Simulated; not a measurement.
# F_O in In2O3 (R-3c), charge −1, part 2 of 2

Aim: the structure, spin and electronic states of F_O in In2O3 (R-3c) with charge −1. The model is a cell of 80 host atoms with 1 O taken out and 1 F put in.

Plane-wave PAW DFT, r2SCAN; relaxation and single points of a defect supercell at fixed charge in a uniform background.

So far: Set-up; Relaxation, r2SCAN.

### Step 3. Single point

Level of this step: plane-wave PAW DFT, r2SCAN; single point of a charged defect supercell on the structure relaxed with r2SCAN; PAW set soft_1.

Defect states can disperse in a cell of this size, so the energy is taken again at a 2×2×2 shifted mesh, on the relaxed structure. This run also reports how far each state near the gap is spread.

The sampling is now a 2×2×2 shifted mesh.

qm1.point/input.yaml

```yaml
crystal:
  checkpoint: "../qm1.relax.run"
  host: checkpoint
total_charge: -1
basis:
  ecutwfc: 500
  xc_grid: 2
hamiltonian:
  xc: r2scan
  pseudopotentials: { kind: paw, paw: { folder: soft_1 } }
kpoints:
  mp_grid: { grid: [2, 2, 2], shift: [0.5, 0.5, 0.5] }
scf:
  occupations: { method: fermi_dirac, width: 0.01 }
  max_iter: 80
output:
  forces: true
  eigenvalues: true
  charged_corrections:
    epsilon: [5.22, 5.22, 4.98]
    static_epsilon: [12.14, 12.14, 15.15]
    defect_position: [0.523294, 0.375, 0.726706]
  eigenstates: { localisation: true }
  populations: true
  band_densities: [{ bands: [v1, v1] }, { bands: [c1, c1] }]
  write_density: true
  write_potential: true
  volumetric_format: npy
checkpoint:
  read: "../qm1.relax.run"
  write: "../qm1.point.run"
  compress: false
  write_wavefunctions: false
  write_every: 100000
```

Run with:

```console
> dft run input.yaml --threads 4 --pin off --max-ram 15073MiB --backend cpu --events-out ev --progress --plain --runs-dir out
```

Numbers of over 12 decimals in the logs are rounded to 6 here.

The log of the run:

```text
[...]
crystal.checkpoint: the structure is that of <dir>, a `relax` run, at its step 4: its result, under r2scan at a charge of -1 e; 80 atoms read, 0 with a starting moment; crystal.structure_sha256 for this input is
[...]
Crystal: 80 atoms, lattice volume = 1020.616 Å³
Basis set: ecut = 500 eV, 25859 PW (Γ), exchange–correlation on 180×180×180 points (8 copies of the dense FFT grid, shifted against one another)
Bands: 433, of which v1, the nominal top of the filled ones, is band 353 counted from 1 (352 counted from 0)
Symmetry: 1 space group operations
[...]
k-points: 4 of 8 (time reversal used)
[...]
Stability of the state it starts from, as read at its close in the unpolarized treatment: not read negative (Ritz values of 1 − χ₀K, real part plus size of imaginary part, from 1.1 to 1.2, by its mixing steps under no symmetry)
[...]
SCF iter   6: F=-207123.165506 eV  HF=-207123.165506 eV  |F-HF|=8.82e-9  |Δ(HF+E_count)|=   7.80e-9  Δρ=2.45e-6  dr2=4.79e-8  dr2_τ=5.18e-9  ethr=1.42e-11  ⟨swp⟩=10.5  Hψ=10681  notcnv=0
SCF 1 converged in 6 iterations: F = -207123.165506 eV  dr2 = 4.79e-8
[...]
SCF converged after 6 iterations
Free energy (F): -207123.165506 eV
[...]
Internal energy: -207123.165506 eV  (E = F + TS)
E sigma→0 (E₀):  -207123.165506 eV
Fermi energy:    11.950168 eV
[...]
--- Forces (eV/Å), atoms counted from 1 ---
  atom   1  In    -0.00087846    -0.00267859    -0.00758470
  atom   2  In     0.00571133    -0.01625872     0.01324731
  [... 3 atoms left out ...]
  atom   6  O      0.00007046    -0.01000038     0.00181546
  [... 4 atoms left out ...]
  atom  11  In     0.00402150     0.00845679     0.01566990
  atom  12  In    -0.00199204     0.01859882    -0.01891506
  [... 5 atoms left out ...]
  atom  18  O      0.02342620     0.01236461    -0.01564474
  atom  19  O     -0.03111415     0.01366241    -0.01610579
  [... 17 atoms left out ...]
  atom  37  O     -0.00296731    -0.00404019    -0.00397179
  atom  38  O      0.00008399     0.02783463     0.01625337
  [... 14 atoms left out ...]
  atom  53  In    -0.02356653    -0.00894916     0.01026410
  [... 1 atom left out ...]
  atom  55  F      0.00898359     0.00487003    -0.00396480
  [... 18 atoms left out ...]
  atom  74  In     0.00162943    -0.03442163    -0.01346889
  [... 6 atoms left out ...]
  max |Σ_I F_I| component: 4.32e-4 eV/Å
[...]
F Makov-Payne    = n/a  (the rows are of the electrons' constant alone; dft place-levels tells what screens the charge)
[...]
--- Band table (eV) ---
[...]
[... further k-points left out ...]
--- Löwdin populations: 80 sites ---
  site symbol       q [e]
     0     In     11.7742
     1     In     11.7742
  [... 3 atoms left out ...]
     5      O      6.7875
  [... 4 atoms left out ...]
    10     In     11.7722
    11     In     11.7721
  [... 5 atoms left out ...]
    17      O      6.7866
    18      O      6.7902
  [... 17 atoms left out ...]
    36      O      6.7875
    37      O      6.7867
  [... 14 atoms left out ...]
    52     In     11.7535
  [... 1 atom left out ...]
    54      F      7.4807
  [... 18 atoms left out ...]
    73     In     11.7533
  [... 6 atoms left out ...]
  spilling = 0.003672 (of n_electrons = 706.000000)
--- Band densities, each state counted as filled ---
  window                                       electrons  max residual (eV)  cut levels
  bands: [v1, v1]                               2.000000             2.7e-9           0
  bands: [c1, c1]                               2.000000             1.4e-4           0
```

Wall time 4.4 min (4 threads of Arm Neoverse V2, shared host); peak memory 9.5 GiB.

The column dr2 measures how far the density is from self-consistency, as an energy; F and HF (Harris–Foulkes) agree once it is small.

Under r2SCAN at a 2×2×2 shifted mesh the largest force component on this structure is 0.03 eV/Å.

From eigenstates.tsv, first k-point; energies on the run's zero. The participation number counts the atoms that a state is spread over, of 80; bands count from 0.

| spin | band | energy (eV) | occupation | participation | largest share on | share |
| --- | --- | --- | --- | --- | --- | --- |
| both | 347 | 8.408 | 2.00 | 45.4 | O58 | 0.04 |
| both | 348 | 8.421 | 2.00 | 40.2 | O25 | 0.05 |
| both | 349 | 8.449 | 2.00 | 45.5 | O29 | 0.04 |
| both | 350 | 8.451 | 2.00 | 32.8 | O30 | 0.06 |
| both | 351 | 8.459 | 2.00 | 35.7 | O10 | 0.06 |
| both | 352 | 10.652 | 2.00 | 79.6 | In11 | 0.02 |
| both | 353 | 12.481 | 0.00 | 79.1 | In11 | 0.02 |
| both | 354 | 13.723 | 0.00 | 48.1 | In11 | 0.06 |
| both | 355 | 13.748 | 0.00 | 58.4 | In53 | 0.05 |
| both | 356 | 13.765 | 0.00 | 64.3 | In74 | 0.03 |
| both | 357 | 13.979 | 0.00 | 67.1 | In21 | 0.03 |

Under r2SCAN at the first k-point of a 2×2×2 shifted mesh, the highest filled state is spread over 80 of 80 atoms, and the lowest empty one, 1.83 eV above it, is spread over 79 of 80 atoms.

Valence electrons by atom (Löwdin), nearest atoms first, with the excess over far atoms of the same element, which can also hold differences between inequivalent host sites (the log counts sites from 0):

```
atom  distance from the centre (Å)  electrons  excess
 F55                          0.10      7.481       -
In53                          2.28     11.753  -0.021
In74                          2.28     11.753  -0.021
In11                          2.36     11.772  -0.002
In12                          2.36     11.772  -0.002
  O6                          2.77      6.787  -0.004
 O37                          2.77      6.787  -0.004
 O18                          2.91      6.787  -0.005
```

Smooth density of the highest filled band in the bc plane at fractional x = 0.523, through the centre, with atoms of O and In and F within 0.45 Å of it.

Values in units of 1e-2 Å⁻³, 13 rows by 16 columns, each cell a mean:
```
0.2 0.2 0.2 0.2 0.1 0.1 0.2 0.3 0.2 0.2 0.2 0.2 0.1 0.1 0.2 0.2
0.1 0.1 0.1 0.2 0.2 0.3 0.4 0.4 0.1 0.1 0.1 0.1 0.1 0.2 0.3 0.3
0.1 0.5 0.2 0.2 0.1 0.1 0.2 0.3 0.1 0.5 0.1 0.2 0.1 0.4 0.2 0.3
0.2 0.4 0.5 0.1 0.2 0.6 1.3 0.2 0.2 0.5 0.4 0.1 0.1 1.0 1.7 0.2
0.3 0.3 0.2 0.1 0.1 0.1 0.2 0.1 0.4 0.3 0.2 0.1 0.1 0.1 0.2 0.1
0.3 0.2 0.3 0.2 0.0 0.1 0.1 0.2 0.5 0.3 0.3 0.2 0.1 0.1 0.1 0.1
0.2 0.3 0.3 0.2 0.1 0.1 0.2 0.2 0.2 0.3 0.3 0.2 0.1 0.1 0.1 0.2
0.1 0.1 0.1 0.1 0.2 0.2 0.3 0.3 0.1 0.1 0.1 0.1 0.1 0.2 0.3 0.3
0.1 0.1 0.1 0.1 0.1 0.1 0.3 0.3 0.1 0.1 0.1 0.1 0.1 0.1 0.2 0.3
0.1 0.6 0.4 0.1 0.1 1.0 0.8 0.1 0.1 0.6 0.4 0.1 0.1 1.0 0.9 0.1
0.2 0.2 0.2 0.1 0.1 0.3 1.2 0.2 0.2 0.2 0.2 0.1 0.1 0.3 1.3 0.2
0.3 0.2 0.2 0.1 0.1 0.1 0.1 0.1 0.2 0.1 0.2 0.1 0.1 0.1 0.1 0.1
0.3 0.3 0.3 0.2 0.1 0.1 0.1 0.2 0.3 0.3 0.3 0.2 0.1 0.1 0.1 0.2
```
Columns run along b (11.6 Å), rows up along c (11.6 Å). Atoms in or near the plane, at fractional coordinates: O at (0.13, 0.27), O at (0.13, 0.77), O at (0.63, 0.27), O at (0.62, 0.77), In at (0.07, 0.07), O at (0.38, 0.23), In at (0.07, 0.57), F at (0.38, 0.72), In at (0.57, 0.07), O at (0.88, 0.23), O at (0.88, 0.73).

Smooth density of the lowest empty band in the bc plane at fractional x = 0.523, through the centre, with atoms of O and In and F within 0.45 Å of it.

Ten steps, logarithmic in the rise over the least value, from '0' (0.04 × 1e-2 Å⁻³) to '9' (3.25 × 1e-2 Å⁻³), each cell a mean:
```
334444332111234433333332211123333
322233332233445443222222222233444
310122333334555542111222112344554
200002333223455531000122200123454
224651233101234431455223211332233
225785233236742331477632313688522
333565223327995233246532322699841
344321013323675245532211221267741
344432101222010245554321122101202
442244310012212356544443100100013
454234320000123355654443200001123
445444431110223344555444210002223
333443332222234333444443321112333
322222222233344432223333222333444
311112221223445432101222222344444
200001221001344431000122210124444
114531221023323321355212211332233
115774121157872221367621213687512
222564212148996222235531222699841
343221012214775223322100221167741
444432111210021023333211112101212
442244310111101234302332100110013
554334320001122344432343100011223
445544421000233334444433211012233
```
Columns run along b (11.6 Å), rows up along c (11.6 Å). Atoms in or near the plane, at fractional coordinates: O at (0.13, 0.27), O at (0.13, 0.77), O at (0.63, 0.27), O at (0.62, 0.77), In at (0.07, 0.07), O at (0.38, 0.23), In at (0.07, 0.57), F at (0.38, 0.72), In at (0.57, 0.07), O at (0.88, 0.23), O at (0.88, 0.73).

Electrostatic potential energy in the bc plane at fractional x = 0.523, through the centre, with atoms of O and In and F within 0.45 Å of it. With pseudopotentials it is smooth inside the atoms' cores, unlike the true potential.

Ten even steps from '0' (-26 eV) to '9' (15 eV), each cell a mean:
```
999888899987788999998888998777899
999999999986557899999999998754679
999999999987545789999999999853358
999999999999866789999999999986567
985579999998888889746999999778888
994016999951158999711489997102699
888524899971004898862379998400178
656788999997302887678899999962268
411268999999988874113689999999887
510015899999999985100158999999998
841002789999999997410027999999999
986434789989999999863247899999999
999877889887789999998778898878899
999999999986446899999999998755679
999999999987434789999999999864458
999999999998755689999999999986567
986689999987888889746899999778888
995127999940148999710489998202699
888524898971004888863379898400179
656788999997413875568899999962158
411258999999998862013799999999888
510015899999999973000269999999998
851002689999999997300148999999999
986434689989999999753358999999999
```
Columns run along b (11.6 Å; values clipped at the 3rd and 97th percentile), rows up along c (11.6 Å). Atoms in or near the plane, at fractional coordinates: O at (0.13, 0.27), O at (0.13, 0.77), O at (0.63, 0.27), O at (0.62, 0.77), In at (0.07, 0.07), O at (0.38, 0.23), In at (0.07, 0.57), F at (0.38, 0.72), In at (0.57, 0.07), O at (0.88, 0.23), O at (0.88, 0.73).

### Step 4. What came out

```
charge                                                                 : −1
total moment                                                           : none, the run has no spin polarisation
energy gained in the first finished relaxation of this state as set up : 1.90 eV, from the randomly displaced start
largest displacement from the ideal sites                              : 0.15 Å
neighbours of F55                                                      : In 2.23, In 2.23, In 2.44, In 2.44, O 2.86, O 2.86 Å
move of F55 off its site                                               : 0.10 Å
highest filled state at the first k-point                              : spread over 80 of 80 atoms
lowest empty state at the first k-point                                : 1.83 eV above it, spread over 79 of 80 atoms
```

In words: At charge −1 the cell relaxes by 1.90 eV from its start (a figure that depends in part on that start) in its first finished relaxation; after the last one (r2SCAN) atoms stand up to 0.15 Å from the ideal sites; at the first k-point the highest filled state is spread over 80 of 80 atoms and the lowest empty one lies 1.83 eV above it. The energy fell by 1.903 eV from the randomly displaced start; against the sites as typed, In74 ends farthest off, by 0.15 Å, once the mean shift is taken out. What this leaves open: r2SCAN makes the gap too small and tends to spread out bound carriers; spin–orbit coupling, which can matter with heavy atoms, is left out.

[Logs are printed without paths, hosts, clocks, repeated set-up lines and the standing remarks that a program may print on its own settings, such as how far it seeks lower states.]

[Hosts, paths, dates, database ids (printed as entryN), source tags and the programs' standing remarks are cut or masked in the printed files.]

[A defect's name tells the site on which it was built; relaxed atoms can leave that site.]

[For some hosts the program warned that the k-mesh of the response run may be too coarse for force constants and the static dielectric constant; such warnings are not shown here.]
